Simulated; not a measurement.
**IrO2 (P4_2/mnm): modes against biaxial strain in the (001) plane, that of a and b**

Aim: how do the optical modes of IrO2 (P4_2/mnm) shift and split under this strain?

Method: DFT PBEsol, scalar-relativistic, plane waves, PAW; PAW set soft_1.

## 1. The starting structure

The structure is tetragonal, space group P4_2/mnm (No. 136). The conventional cell has a = 4.505 Å, b = 4.505 Å, c = 3.159 Å, α = 90.00°, β = 90.00°, γ = 90.00°. Nearest to O lie 3 Ir at 1.96 to 2.00 Å. Nearest to Ir lie 6 O at 1.96 to 2.00 Å. Farther neighbours and most contacts between anions are not listed.

## 2. Relaxation

The cell and atoms are relaxed, since residual forces and stress would shift the frequencies.

The input, input.yaml:

```yaml
crystal:
  lattice:
    - [4.5051, 0.0, 0.0]
    - [0.0, 4.5051, 0.0]
    - [0.0, 0.0, 3.1586]
  atoms:
    - { symbol: O, position: [0.3077, 0.3077, 0.0] }
    - { symbol: O, position: [0.1923, 0.8077, 0.5] }
    - { symbol: O, position: [0.6923, 0.6923, 0.0] }
    - { symbol: O, position: [0.8077, 0.1923, 0.5] }
    - { symbol: Ir, position: [0.0, 0.0, 0.0] }
    - { symbol: Ir, position: [0.5, 0.5, 0.5] }
kpoints:
  mp_grid: { grid: [8, 8, 12] }
hamiltonian:
  xc: pbesol
  pseudopotentials: { kind: paw, paw: { folder: soft_1 }, xc_functional: pbe }
scf:
  occupations: { method: gaussian, width: 0.1 }
output:
  forces: true
  stress: true
  eigenvalues: true
  write_density: true
  write_potential: true
  elf: true
  volumetric_format: npy
relax:
  adjacent_minimum: "off"
  f_tol: 0.005
  max_steps: 80
  cell: { stress_tol: 0.05 }
```

The run is started by

```bash
> dft run input.yaml --threads 4 --pin off --max-ram 16384MiB --backend cpu --events-out ev --progress --plain --runs-dir out
```

Numbers of over 12 decimals in the logs are rounded to 6 here.

The program printed:

```text
Engine: dft, aarch64-unknown-linux-gnu
Pseudopotentials: kind: paw
Pseudopotential: O, paw, valence charge 6, recommended cutoff 420 eV (normal), soft_1/O.paw
Pseudopotential: Ir, paw, valence charge 17, recommended cutoff 420 eV (normal), soft_1/Ir.paw
Functional definition: PBEsol
  exchange = pbesol_x
  correlation = pbesol_c
Crystal: 6 atoms, lattice volume = 64.107 Å³
Basis set: ecut = 420 eV, 1243 PW (Γ), exchange–correlation on 64×64×48 points (8 copies of the dense FFT grid, shifted against one another)
Bands: 35, of which v1, the nominal top of the filled ones, is band 29 counted from 1 (28 counted from 0)
Symmetry: 16 space group operations
Space group: P42/mnm (ITA 136), of the structure as read, at distance tolerance 4.0e-5 Å
k-points: 105 of 768
Non-local potential: O, projectors of the file, l = 0: 2, l = 1: 2, l = 2: 1
Non-local potential: Ir, projectors of the file, l = 0: 3, l = 1: 2, l = 2: 2, l = 3: 1
PAW form: soft (Blöchl's): semilocal exchange-correlation on the pseudo side does not see the compensation charge
PAW frozen core: O, regenerated for the run's functional, and the local potential with it (the file was generated under x = pbe(κ = 0.804, μ = 0.219515), c = pbe(β = 0.066725))
PAW frozen core: Ir, regenerated for the run's functional, and the local potential with it (the file was generated under x = pbe(κ = 0.804, μ = 0.219515), c = pbe(β = 0.066725))
PAW one-centre angular grid: O, 110 points (default); XC on 64 Gauss nodes
PAW one-centre angular grid: Ir, 590 points (default); XC on 64 Gauss nodes
Initial density: superposition of atomic densities (chi_scale 0.1, normalization cell, long waves kept (reshape's long-wave potential 0.00 eV rms))
Initial wavefunctions: pseudopotential atomic-orbital guess
Functional: x = pbesol(κ = 0.804, μ = 0.123457), c = pbesol(β = 0.046)
SCF iter   1: F=—  HF=-25839.633521 eV  |F-HF|=—  |Δ(HF+E_count)|=         —  Δρ=9.32e-2  dr2=2.15e0  ethr=3.10e-3  ⟨swp⟩=5.6  Hψ=13862  notcnv=0  defer=1
preconditioner: auto → Kerker (q_TF=auto, 2.683 Å⁻¹)  [metal: Δε(μ)=0.021 eV  Ē_g=10.856 eV  σ=0.100 eV  W_gap=0.12  n_scr=18 (ndim 8)  ℏωp=30.1 eV  f_vac=0.000  D(μ)=2.83/eV (n_scr^D=30)]
SCF iter   2: F=—  HF=-25839.395516 eV  |F-HF|=—  |Δ(HF+E_count)|=   2.38e-1  Δρ=5.01e-2  dr2=6.27e-1  ethr=3.10e-3  ⟨swp⟩=2.0  Hψ=4980  notcnv=0  defer=70
SCF iter   3: F=—  HF=-25839.325882 eV  |F-HF|=—  |Δ(HF+E_count)|=   6.96e-2  Δρ=5.66e-3  dr2=2.14e-2  ethr=1.08e-3  ⟨swp⟩=2.0  Hψ=4748  notcnv=0  defer=115
SCF iter   4: F=—  HF=-25839.329970 eV  |F-HF|=—  |Δ(HF+E_count)|=   4.09e-3  Δρ=1.79e-3  dr2=3.31e-3  ethr=3.70e-5  ⟨swp⟩=2.1  Hψ=6043  notcnv=0  defer=113
SCF iter   5: F=—  HF=-25839.330758 eV  |F-HF|=—  |Δ(HF+E_count)|=   7.88e-4  Δρ=5.03e-4  dr2=1.91e-4  ethr=5.71e-6  ⟨swp⟩=2.0  Hψ=5072  notcnv=0  defer=113
SCF iter   6: F=—  HF=-25839.330844 eV  |F-HF|=—  |Δ(HF+E_count)|=   8.62e-5  Δρ=1.56e-4  dr2=1.92e-5  ethr=3.30e-7  ⟨swp⟩=2.0  Hψ=5093  notcnv=0  defer=113
SCF iter   7: F=—  HF=-25839.330824 eV  |F-HF|=—  |Δ(HF+E_count)|=   2.03e-5  Δρ=3.43e-5  dr2=7.20e-7  ethr=3.31e-8  ⟨swp⟩=2.1  Hψ=5125  notcnv=0  defer=113
SCF iter   8: F=-25839.330824 eV  HF=-25839.330824 eV  |F-HF|=1.30e-8  |Δ(HF+E_count)|=   4.74e-7  Δρ=7.10e-6  dr2=2.02e-8  ethr=1.72e-10  ⟨swp⟩=13.6  Hψ=25183  notcnv=0
SCF 1 converged in 8 iterations: F = -25839.330824 eV  dr2 = 2.02e-8
  greatest PAW one-centre occupation: 1.000 electrons in one spin orbital (limit 2), on the Ir atom at site 5 (counted from 0), in its partial waves of l = 0
relax step   1: F+E_penalty+E_count = -25839.33082414 eV  Δ(F+E_penalty+E_count) = +0.000e0 eV  max|allowed force component| = 1.085e-1 eV/Å  Δτ_max = 0.0000 Å  P = -4.588 GPa  Ω = 64.107 Å³  (8 SCF iters, dr2 threshold 1.00e-7 eV, accepted)
Crystal: 6 atoms, lattice volume = 63.100 Å³
Initial density: handed on by an earlier stage of this run
Initial wavefunctions: those handed on with the density
iter 1 solved again at ethr=5.18e-6 eV; its pass at ethr=3.10e-3 eV (dr2=3.01e-3 eV) is discarded
SCF iter   1: F=—  HF=-25839.351335 eV  |F-HF|=—  |Δ(HF+E_count)|=         —  Δρ=3.21e-3  dr2=3.22e-3  ethr=5.18e-6  ⟨swp⟩=2.0  Hψ=17076  notcnv=0
preconditioner: auto → LDOS  [metal: Δε(μ)=0.022 eV  Ē_g=11.199 eV  σ=0.100 eV  W_gap=0.13  n_scr=18 (ndim 8)  ℏωp=30.3 eV  f_vac=0.021  D(μ)=2.42/eV (n_scr^D=18)  β→1.0]
SCF iter   2: F=—  HF=-25839.350990 eV  |F-HF|=—  |Δ(HF+E_count)|=   3.44e-4  Δρ=1.85e-3  dr2=1.05e-3  ethr=5.18e-6  ⟨swp⟩=2.0  Hψ=5880  notcnv=0
SCF iter   3: F=—  HF=-25839.350646 eV  |F-HF|=—  |Δ(HF+E_count)|=   3.44e-4  Δρ=1.97e-4  dr2=1.52e-5  ethr=1.81e-6  ⟨swp⟩=2.0  Hψ=5802  notcnv=0
SCF iter   4: F=—  HF=-25839.350614 eV  |F-HF|=—  |Δ(HF+E_count)|=   3.20e-5  Δρ=3.71e-5  dr2=6.22e-7  ethr=2.62e-8  ⟨swp⟩=2.2  Hψ=5571  notcnv=0
SCF iter   5: F=-25839.350614 eV  HF=-25839.350614 eV  |F-HF|=5.22e-8  |Δ(HF+E_count)|=   1.04e-7  Δρ=1.30e-5  dr2=7.30e-8  ethr=1.03e-9  ⟨swp⟩=9.4  Hψ=25434  notcnv=0
SCF 2 converged in 5 iterations: F = -25839.350614 eV  dr2 = 7.30e-8
relax step   2: F+E_penalty+E_count = -25839.35061408 eV  Δ(F+E_penalty+E_count) = -1.979e-2 eV  max|allowed force component| = 1.945e-2 eV/Å  Δτ_max = 0.0066 Å  P = -0.188 GPa  Ω = 63.100 Å³  energy of the carried Pulay correction = +3.159e-3 eV  (5 SCF iters, dr2 threshold 6.00e-7 eV, accepted)
Crystal: 6 atoms, lattice volume = 63.071 Å³
iter 1 solved again at ethr=2.84e-8 eV; its pass at ethr=3.10e-3 eV (dr2=1.65e-5 eV) is discarded
SCF iter   1: F=—  HF=-25839.350860 eV  |F-HF|=—  |Δ(HF+E_count)|=         —  Δρ=2.66e-4  dr2=2.09e-5  ethr=2.84e-8  ⟨swp⟩=3.0  Hψ=17094  notcnv=0
preconditioner: auto → LDOS  [metal: Δε(μ)=0.017 eV  Ē_g=11.207 eV  σ=0.100 eV  W_gap=0.10  n_scr=18 (ndim 8)  ℏωp=30.3 eV  f_vac=0.023  D(μ)=2.41/eV (n_scr^D=18)  β→1.0]
SCF iter   2: F=—  HF=-25839.350827 eV  |F-HF|=—  |Δ(HF+E_count)|=   3.31e-5  Δρ=1.20e-4  dr2=5.76e-6  ethr=2.84e-8  ⟨swp⟩=2.0  Hψ=6516  notcnv=0
SCF iter   3: F=-25839.350825 eV  HF=-25839.350825 eV  |F-HF|=6.07e-8  |Δ(HF+E_count)|=   2.27e-6  Δρ=1.83e-5  dr2=1.09e-7  ethr=1.03e-9  ⟨swp⟩=7.7  Hψ=27138  notcnv=0
SCF 3 converged in 3 iterations: F = -25839.350825 eV  dr2 = 1.09e-7
relax step   3: F+E_penalty+E_count = -25839.35082501 eV  Δ(F+E_penalty+E_count) = -2.109e-4 eV  max|allowed force component| = 5.811e-3 eV/Å  Δτ_max = 0.0001 Å  P = +0.042 GPa  Ω = 63.071 Å³  energy of the carried Pulay correction = +3.251e-3 eV  (3 SCF iters, dr2 threshold 6.00e-7 eV, accepted)
[...]
relax step   4: F+E_penalty+E_count = -25839.35081380 eV  Δ(F+E_penalty+E_count) = +1.121e-5 eV  max|allowed force component| = 1.102e-3 eV/Å  Δτ_max = 0.0003 Å  P = +0.009 GPa  Ω = 63.076 Å³  energy of the carried Pulay correction = +3.233e-3 eV  (4 SCF iters, accepted)
[...]
relax step   5: F+E_penalty+E_count = -25839.34774003 eV  Δ(F+E_penalty+E_count) = +3.074e-3 eV  max|allowed force component| = 1.197e-3 eV/Å  Δτ_max = 0.0000 Å  P = -0.078 GPa  Ω = 63.076 Å³  stress off target by 7.81e-2 GPa  SCF on the basis re-selected at this cell (its energy is not comparable with the rows above)  (6 SCF iters)
[...]
relax step   6: F+E_penalty+E_count = -25839.34780027 eV  Δ(F+E_penalty+E_count) = -6.023e-5 eV  max|allowed force component| = 3.844e-5 eV/Å  Δτ_max = 0.0001 Å  P = +0.002 GPa  Ω = 63.059 Å³  energy of the carried Pulay correction = +5.580e-5 eV  (3 SCF iters, dr2 threshold 1.53e-8 eV, accepted)
iter 1 solved again at ethr=6.23e-8 eV; its pass at ethr=3.10e-3 eV (dr2=3.61e-5 eV) is discarded
SCF iter   1: F=—  HF=-25839.347727 eV  |F-HF|=—  |Δ(HF+E_count)|=         —  Δρ=3.69e-6  dr2=3.35e-9  ethr=6.23e-8  ⟨swp⟩=3.6  Hψ=23887  notcnv=0
eigensolver tolerance schedule: the retry pair's looser diagonalisation over-reported the residual by 10793.30 of it (diagonalisation noise at 0.28 of the residual, at the tolerance the schedule requests for it); recorded, not acted on — ethr = c·dr2/N_el stays at c = 1.0e-1
SCF iter   2: F=—  HF=-25839.347734 eV  |F-HF|=—  |Δ(HF+E_count)|=   7.38e-6  Δρ=2.30e-6  dr2=1.70e-9  ethr=5.77e-12  ⟨swp⟩=3.1  Hψ=9293  notcnv=0
SCF iter   3: F=—  HF=-25839.347734 eV  |F-HF|=—  |Δ(HF+E_count)|=  4.07e-10  Δρ=8.15e-7  dr2=1.88e-10  ethr=2.92e-12  ⟨swp⟩=2.0  Hψ=5472  notcnv=0
SCF iter   4: F=-25839.347734 eV  HF=-25839.347734 eV  |F-HF|=3.64e-12  |Δ(HF+E_count)|=  3.64e-12  Δρ=3.53e-7  dr2=2.22e-11  ethr=1.00e-12  ⟨swp⟩=7.0  Hψ=18051  notcnv=0
SCF 7 converged in 4 iterations: F = -25839.347734 eV  dr2 = 2.22e-11
relax step   7: F+E_penalty+E_count = -25839.34773421 eV  Δ(F+E_penalty+E_count) = +6.606e-5 eV  max|allowed force component| = 3.573e-5 eV/Å  Δτ_max = 0.0000 Å  P = +0.001 GPa  Ω = 63.059 Å³  stress off target by 1.51e-3 GPa  SCF on the basis re-selected at this cell (its energy is not comparable with the rows above)  (4 SCF iters)
basis re-selected at this cell: Δ(F+E_penalty+E_count) = +6.606e-5 eV, ΔP = -0.001 GPa vs the last step (what re-selecting the basis moved, of the pressure what is left beyond the Pulay correction that the steps carried, after the strain that the cell walked since its last selection, with what the two solves' SCF thresholds leave and, on support functions, any second-order correction that the steps lacked; it is no m [...]
SCF converged after 4 iterations
Free energy (F): -25839.347734 eV
Harris-Foulkes:  -25839.347734 eV  (|F-HF|=3.64e-12)
Internal energy: -25839.335687 eV  (E = F + TS)
E sigma→0 (E₀):  -25839.341711 eV
Entropy (-TS):   -0.012047 eV (-2.008 meV/atom)
Fermi energy:    14.666040 eV
--- Per-component energies (eV) ---
  E_band       = -453.080284
  E_kinetic    = 1746.757086
  E_local      = -4470.542760  (includes V_loc(G=0)·N_el)
  E_nonlocal   = 599.280952
  E_hartree    = 1638.204187
  E_xc         = -735.305052
  E_vxc        = -868.438845  (∫ρ·V_xc dr)
  E_paw        = -18886.550153  (= ΣΔE_a)
  E_vpaw       = -736.549156  (= ΣTr[D̂ρ^β])
  E_aug_tail   = 0.004079  (compensation charges beyond the density's cutoff)
  E_ewald      = -5731.855873
  E_core_change = 0.671848  (= ΣΔE_core)
  E_smearing   = -0.012047  (= −TS)
  E_closure    = 0.000000  (closes the sum)
  Σ components = -25839.347734   (vs F -25839.347734, Δ=0.00e0)
--- Forces (eV/Å), atoms counted from 1 ---
  atom   1  O     -0.00003573    -0.00003573     0.00000000
  atom   2  O      0.00003573    -0.00003573     0.00000000
  atom   3  O      0.00003573     0.00003573     0.00000000
  atom   4  O     -0.00003573     0.00003573     0.00000000
  atom   5  Ir     0.00000000     0.00000000     0.00000000
  atom   6  Ir     0.00000000     0.00000000     0.00000000
  max |Σ_I F_I| component: 1.39e-17 eV/Å
--- Stress (GPa, compression-positive) ---
        0.000536       0.000000       0.000000
        0.000000       0.000536       0.000000
        0.000000       0.000000       0.001512
  P = ⅓ Tr σ = 0.0009 GPa (0.009 kbar)
--- Band table (eV; the first three rows and the last of 105) ---
  k-point 0: bands = [... 25 lower, 12.1754, 12.2635, 12.2709, 12.4265, 15.5013, 15.9586, 18.8334, 18.9309, ... 2 higher]
  k-point 1: bands = [... 25 lower, 12.3296, 12.5116, 12.6729, 12.6729, 15.6706, 15.8844, 18.7220, 18.7220, ... 2 higher]
  k-point 2: bands = [... 25 lower, 12.6284, 12.7461, 13.3362, 13.3362, 15.6692, 16.1060, 18.2528, 18.2528, ... 2 higher]
  k-point 104: bands = [... 25 lower, 12.7953, 13.3903, 13.3903, 14.1692, 14.1692, 16.9406, 16.9406, 17.9657, ... 2 higher]
--- Relaxed structure (5 steps of the walk, 5 accepted, 2 SCFs on fresh bases) ---
  F+E_penalty+E_count = -25839.34773421 eV   max|allowed force component| = 3.573e-5 eV/Å   (the final SCF, on the basis selected at the relaxed cell)
  cell:  # Å, volume = 63.0590 Å³
    - [4.471593, 0, 0.0]
    - [0, 4.471593, 0.0]
    - [0.0, 0.0, 3.153716]
  atoms:
    - { symbol: O, position: [0.308789, 0.308789, 0.0] }
    - { symbol: O, position: [0.191211, 0.808789, 0.5] }
    - { symbol: O, position: [0.691211, 0.691211, 0.0] }
    - { symbol: O, position: [0.808789, 0.191211, 0.5] }
    - { symbol: Ir, position: [0, 0, 0.0] }
    - { symbol: Ir, position: [0.5, 0.5, 0.5] }
```

The job ended after 39 s (4 threads of Arm Neoverse N1, shared host; peak memory 0.5 GiB).

This run has no spin polarisation, although Ir can carry a moment.

The steps of the relaxation:

| step | energy less that of the first step (eV) | largest force component (eV/Å) | pressure (GPa) | volume (Å³) |
| --- | --- | --- | --- | --- |
| 1 | 0.0000 | 0.1085 | -4.59 | 64.11 |
| 2 | -0.0198 | 0.0194 | -0.19 | 63.10 |
| 3 | -0.0200 | 0.0058 | 0.04 | 63.07 |
| 4 | -0.0200 | 0.0011 | 0.01 | 63.08 |
| 5* | -0.0169 | 0.0012 | -0.08 | 63.08 |
| 6 | -0.0170 | 0.0000 | 0.00 | 63.06 |
| 7* | -0.0169 | 0.0000 | 0.00 | 63.06 |

Relaxation steps marked * repeat the geometry before them on a plane-wave basis chosen anew for their cell, so energy and pressure can jump there.

Forces are held to the 16 operations that the run works with; a distortion that breaks them can't arise in this run.

| conventional cell, symmetrised | before | after | change |
| --- | --- | --- | --- |
| a (Å) | 4.505 | 4.472 | -0.7 % |
| b (Å) | 4.505 | 4.472 | -0.7 % |
| c (Å) | 3.159 | 3.154 | -0.2 % |
| volume (Å³/atom) | 10.68 | 10.51 | -1.6 % |

Final coordinates:

```xyz
6
Lattice="4.4716 0.0000 0.0000 0.0000 4.4716 0.0000 0.0000 0.0000 3.1537" Properties=species:S:1:pos:R:3 pbc="T T T"
O     1.3808    1.3808    0.0000
O     0.8550    3.6166    1.5769
O     3.0908    3.0908    0.0000
O     3.6166    0.8550    1.5769
Ir    0.0000    0.0000    0.0000
Ir    2.2358    2.2358    1.5769
```

Numbers from this step:

```yaml
pressure: 8.62e-4 GPa
volume_per_atom: 10.51 Å³
gap_on_the_k_mesh: 0 eV
```

ELF in the ab plane at fractional z = 0.000, with atoms of O and Ir within 0.2 Å of it. It is the smooth field of the valence electrons, not physical close to the nuclei.

Ten even steps from '0' (0.02) to '9' (0.82), each cell a mean:
```
67752000232356
78641003787325
66420017999833
33200028966972
11000026856983
00001003789972
00356311368730
03799841022100
15997783000000
24984796100012
33798995000245
63379973002467
65334530013687
56632100013676
```
Columns run along a (4.5 Å), rows up along b (4.5 Å). Atoms in or near the plane, at fractional coordinates: O at (0.31, 0.31), O at (0.69, 0.69), Ir at (0.00, 0.00).

Electrostatic potential energy in the ab plane at fractional z = 0.000, with atoms of O and Ir within 0.2 Å of it. With pseudopotentials it is smooth inside the atoms' cores, unlike the true potential.

Values in eV, 14 rows by 14 columns, each cell a mean:
```
-58 -51 -26   5  15  18  19  19  19  17  12  -7 -40 -57
-43 -32  -8  11  16  18  19  19  16  11   8   1 -21 -40
-10  -2   9  15  17  18  18  17   2 -15 -16  -3   1  -7
 12  13  16  17  18  18  17  11 -16 -31 -32 -16   8  12
 17  17  18  18  18  17  16  10 -18 -32 -31 -15  11  17
 19  19  19  18  17  16  15  13  -3 -18 -16   2  16  19
 19  19  19  17  15  14  14  14  13  10  11  17  19  19
 19  19  16   3  -7  -3  10  14  15  16  17  18  19  19
 18  17   7 -20 -29 -25  -3  14  16  17  18  18  18  18
 14  14   0 -26 -36 -29  -7  15  17  18  18  17  16  15
  3   5   3 -19 -26 -20   3  17  18  18  17  15  11   5
-33 -23  -4   3   0   7  16  19  19  18  16   9  -8 -26
-56 -49 -23   5  14  17  19  19  19  17  13  -2 -32 -51
-58 -56 -33   3  14  18  19  19  19  17  12 -10 -43 -58
```
Columns run along a (4.5 Å; values clipped at the 3rd and 97th percentile), rows up along b (4.5 Å). Atoms in or near the plane, at fractional coordinates: O at (0.31, 0.31), O at (0.69, 0.69), Ir at (0.00, 0.00).

Valence density in the ab plane at fractional z = 0.000, with atoms of O and Ir within 0.2 Å of it. It is the smooth field of the valence electrons, not physical close to the nuclei.

Ten even steps from '0' (0.0 e/Å³) to '9' (9.5 e/Å³), each cell a mean:
```
97300000000147
53100000000014
11000000123101
00000000366300
00000000366200
00000000133100
00000000000000
00011100000000
00136410000000
00158610000000
00135310000000
32111100000013
75200000000137
97300000000159
```
Columns run along a (4.5 Å), rows up along b (4.5 Å). Atoms in or near the plane, at fractional coordinates: O at (0.31, 0.31), O at (0.69, 0.69), Ir at (0.00, 0.00).

In this step the volume went from 10.68 to 10.51 Å³/atom.

## 3. Tight relaxation

Phonons need small forces and stress, so the relaxation is finished with tight tolerances on 8×8×12 k points.

The input, input.yaml:

```yaml
crystal:
  lattice:
    - [4.471593264, 0.0, 0.0]
    - [0.0, 4.471593264, 0.0]
    - [0.0, 0.0, 3.1537159246]
  atoms:
    - { symbol: O, position: [0.3087893382, 0.3087893382, 0.0] }
    - { symbol: O, position: [0.1912106618, 0.8087893382, 0.5] }
    - { symbol: O, position: [0.6912106618, 0.6912106618, 0.0] }
    - { symbol: O, position: [0.8087893382, 0.1912106618, 0.5] }
    - { symbol: Ir, position: [0.0, 0.0, 0.0] }
    - { symbol: Ir, position: [0.5, 0.5, 0.5] }
kpoints:
  mp_grid: { grid: [8, 8, 12] }
hamiltonian:
  xc: pbesol
  pseudopotentials: { kind: paw, paw: { folder: soft_1 }, xc_functional: pbe }
scf:
  occupations: { method: methfessel_paxton, width: 0.2 }
output:
  forces: true
  stress: true
  eigenvalues: true
relax:
  adjacent_minimum: "off"
  f_tol: 0.001
  max_steps: 60
  cell: { stress_tol: 0.01 }
```

The program printed:

```text
[...]
Crystal: 6 atoms, lattice volume = 63.059 Å³
Basis set: ecut = 420 eV, 1243 PW (Γ), exchange–correlation on 60×60×48 points (8 copies of the dense FFT grid, shifted against one another)
Bands: 35, of which v1, the nominal top of the filled ones, is band 29 counted from 1 (28 counted from 0)
Symmetry: 16 space group operations
[...]
k-points: 105 of 768
[...]
cell:  # Å, volume = 63.0519 Å³
    - [4.471323, 0, 0]
    - [0, 4.471323, 0]
    - [0, 0, 3.153740]
  atoms:
    - { symbol: O, position: [0.308799, 0.308799, 0] }
    - { symbol: O, position: [0.191201, 0.808799, 0.500000] }
    - { symbol: O, position: [0.691201, 0.691201, 0] }
    - { symbol: O, position: [0.808799, 0.191201, 0.500000] }
    - { symbol: Ir, position: [0, 0, 0] }
    - { symbol: Ir, position: [0.5, 0.5, 0.500000] }
[key lines of the parts left out:]
SCF converged after 5 iterations
Free energy (F): -25839.340022 eV
Fermi energy:    14.668935 eV
P = ⅓ Tr σ = -0.0026 GPa (-0.026 kbar)
```

Run time: 18 s. Hardware: 4 threads; peak memory 0.48 GiB; 66 s of CPU time.

Little changed from the start: no atom moved by 0.005 Å and no cell edge by 0.1 %.

This step gave:

```
pressure : -0.002570 GPa
```

The largest force component left is 0.16 meV/Å and the pressure is -0.003 GPa, within the tolerances set. The cell now holds 10.51 Å³/atom.

(Part 1 of 3 ends here.)

[Logs are printed without paths, hosts, clocks, repeated set-up lines and the standing remarks that a program may print on its own settings, such as how far it seeks lower states.]

[Hosts, paths, dates, database ids (printed as entryN), source tags and the programs' standing remarks are cut or masked in the printed files.]
